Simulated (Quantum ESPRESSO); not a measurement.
# Monolayer H-MoTe2, strain +1 %: surface electronic structure, part 5 of 5

Aim: the bands that angle-resolved photoemission would see on monolayer H-MoTe2, strain +1 %, and the vacuum level. Spin–orbit coupling is left out of the bands unless a step names it.

Quantum ESPRESSO 7.5; DFT, PBEsol, plane waves, ultrasoft GBRV pseudopotentials, scalar-relativistic.

So far, gap on the k-mesh (eV): step 3 (relaxation) 1.04; step 4 (self-consistent run) 1.05.

**6. Bands by layer (continued)**

A(k,E), middle over k along the path and E. Zero: valence-band maximum.

Ten even steps from '_' (0.00 eV⁻¹) to '@' (1.92 eV⁻¹), each cell a mean:
```
::::::______________________________________----::::..::::::
______..............__..::..____............::::--::..______
__________________..----::----::________......____..________
====::__________::--::______..--::--::..____________::======
::::++**++++++++==..____________--::------::--====++++--::::
::--====++==--::__________________..::--++********++++==--::
--::____________________________________________________::--
....____________________________________________________....
========::..____................____________....::--========
______..::--==--::::::======::::::--==++====----..__________
______..____..::------::::::--==++==--::::..____....________
....______......::--##@@@@@@%%==..::::..____................
________..__....::==::______::==::______..............______
::::::::......::::______________::::________________....::::
__....::::--::..__________________..::::::::::::::::::::..__
..______..__..________________________....________________..
..............::::..____________::::::::________________....
__________________..::::--::::::__________..________________
____________________________________________________________
____________________________________________________________
____________________________________________________________
____________________________________________________________
```
Columns: k along the path (Å⁻¹) from 0 to 2.79; rows upwards: E (eV) from -7.24 to 4.20.

Peaks of A(k,E) at the labelled points: for each region the eleven nearest the zero at most, each over 6 % of that point's highest, and the highest may be left out; weight and spread sum the levels within three half widths or 0.3 eV, so near peaks share levels. Peaks of the spectral function, the first 40 of 82 rows:

```
point  weight on  E (eV)  A (1/eV)  weight near the peak  rms spread of levels (eV)
    K      total   -4.53     4.937                     2                      0.076
    K      total   -4.41     4.947                     2                      0.076
    K      total   -3.85     4.151                     1                          0
    K      total   -2.95     7.772                     2                      0.014
    K      total   -1.67     4.018                     1                          0
    K      total    0.01     4.017                     1                          0
    K      total    1.05     4.062                     1                          0
    K      total    1.91     4.083                     1                          0
    K      total    2.55     4.046                     1                          0
    K      total    4.11     4.033                     1                          0
    K        top   -4.53     1.384                  0.59                      0.076
    K        top   -4.39     1.537                  0.59                      0.076
    K        top   -3.85     1.236                 0.297                          0
    K        top   -2.95     2.544                 0.658                      0.014
    K        top   -1.67     1.091                 0.272                          0
    K        top    0.01     0.407                   0.1                          0
    K        top    1.05     0.172                 0.039                          0
    K        top    1.91     1.089                 0.271                          0
    K        top    2.55     0.495                  0.12                          0
    K        top    4.11     0.721                 0.178                          0
    K     middle   -4.55     0.567                 0.189                      0.071
    K     middle   -3.85      0.61                 0.148                          0
    K     middle   -2.95     1.385                 0.351                      0.006
    K     middle   -1.67     0.726                 0.179                          0
    K     middle    0.01     2.646                 0.663                          0
    K     middle    1.05     2.393                 0.593                          0
    K     middle    1.91     1.108                 0.263                          0
    K     middle    2.55     2.298                 0.574                          0
    K     middle    4.11     1.102                 0.272                          0
    Γ      total   -5.01     3.959                     1                          0
    Γ      total   -1.73     9.789                     3                      0.045
    Γ      total   -0.93     8.175                     2                          0
    Γ      total   -0.39     4.146                     1                          0
    Γ      total    3.07      8.55                     4                      0.147
    Γ      total    3.35     8.529                     4                      0.147
    Γ      total    4.01     4.262                     1                          0
    Γ        top   -5.01     0.892                 0.225                          0
    Γ        top   -1.65     1.615                 0.504                      0.046
    Γ        top   -0.93     1.082                 0.261                          0
    Γ        top   -0.39     0.807                 0.197                          0
```

States with weight above 0.08 nearest the zero at K of the zone, within the window kept, -5.4 to 4.2 eV (levels that the program groups as degenerate share a row):

```
E (eV)  weight, total  weight, top  weight, middle
 -4.40           1.00         0.32            0.06
 -3.85           1.00         0.30            0.15
 -2.97           1.00         0.26            0.33
 -2.94           1.00         0.40            0.02
 -1.68           1.00         0.27            0.18
  0.00           1.00         0.10            0.66
  1.05           1.00         0.04            0.59
  1.90           1.00         0.27            0.26
  2.54           1.00         0.12            0.57
  4.10           1.00         0.18            0.27
```

States with weight above 0.08 nearest the zero at Γ of the zone, within the window kept, -5.4 to 4.2 eV (levels that the program groups as degenerate share a row):

```
E (eV)  weight, total  weight, top  weight, middle
 -5.01           1.00         0.23            0.38
 -1.75           2.00         0.18            1.17
 -1.65           1.00         0.32            0.06
 -0.94           2.00         0.26            0.62
 -0.39           1.00         0.20            0.24
  3.06           2.00         0.68            0.20
  3.35           2.00         0.72            0.34
  4.00           1.00         0.20            0.01
```

States with weight above 0.08 nearest the zero at M of the zone, within the window kept, -5.4 to 4.2 eV (levels that the program groups as degenerate share a row):

```
E (eV)  weight, total  weight, top  weight, middle
 -3.37           1.00         0.23            0.37
 -2.35           1.00         0.20            0.22
 -1.57           1.00         0.30            0.14
 -0.74           1.00         0.16            0.39
 -0.37           1.00         0.31            0.14
  1.41           1.00         0.07            0.72
  1.73           1.00         0.09            0.56
  3.29           1.00         0.23            0.20
  3.72           1.00         0.33            0.20
  3.88           1.00         0.26            0.30
```

**7. Results**

```
ionisation potential          : 4.97 eV
electron affinity (Kohn–Sham) : 3.93 eV
```

In words: The valence top of monolayer H-MoTe2, strain +1 % lies 4.97 eV below the vacuum and the lowest empty level 3.93 eV. The gap on the path is direct at K. The scalar-relativistic gap is 0.37 eV wider than in the crystal as given, the usual direction, since the bands that disperse along the stacking narrow in few sheets; relaxation of the sheet may add to it. The strain counts from the parent's lattice, not from this functional's own. Spin–orbit coupling is left out, which matters for the heavy atoms here. The affinity uses the Kohn–Sham gap, which is too small, so the true affinity is lower and the true ionisation potential usually higher.

Measured cost of this study's runs, whether or not they are used above (Te2Mo, cutoff 544.2 eV), on shared hosts:

| program | run | level | atoms | k-mesh | hardware | wall time |
| --- | --- | --- | --- | --- | --- | --- |
| Quantum ESPRESSO's pw.x | SCF | PBEsol | 6 | 12×12×2 | 4 MPI ranks of Intel Xeon Platinum 8259CL at 2.50GHz (Skylake/Cascade Lake) | 39 s |
| Quantum ESPRESSO's projwfc.x | projections | PBEsol | 6 | 12×12×2 | 4 MPI ranks of Intel Xeon Platinum 8259CL at 2.50GHz (Skylake/Cascade Lake) | 2.7 s |
| Quantum ESPRESSO's pw.x | relaxation of atoms | PBEsol+D3(BJ) | 3 | 6×6×1 | 4 MPI ranks of Intel Xeon Platinum 8259CL at 2.50GHz (Skylake/Cascade Lake) | 47 s |
| Quantum ESPRESSO's pw.x | SCF | PBEsol | 3 | 12×12×1 | 4 MPI ranks of Intel Xeon Platinum 8259CL at 2.50GHz (Skylake/Cascade Lake) | 27 s |
| Quantum ESPRESSO's pp.x and average.x | post-processing | PBEsol | 3 | 12×12×1 | 1 thread of Intel Xeon Platinum 8259CL at 2.50GHz (Skylake/Cascade Lake) | 3.5 s |
| Quantum ESPRESSO's pw.x | bands at fixed density | PBEsol | 3 | – | 4 MPI ranks of Intel Xeon Platinum 8259CL at 2.50GHz (Skylake/Cascade Lake) | 28 s |

Each time is that of one step. Some steps read the files of earlier runs, which need not all be listed here.

[Logs are printed without paths, hosts, clocks, repeated set-up lines and the standing remarks that a program may print on its own settings, such as how far it seeks lower states.]

[Hosts, paths, dates, database ids (printed as entryN), source tags and the programs' standing remarks are cut or masked in the printed files.]

[Maps of the electrostatic potential energy from the unnamed code leave out the sawtooth potential of an applied field or a dipole correction, so their vacuum need not be flat; work functions include it.]
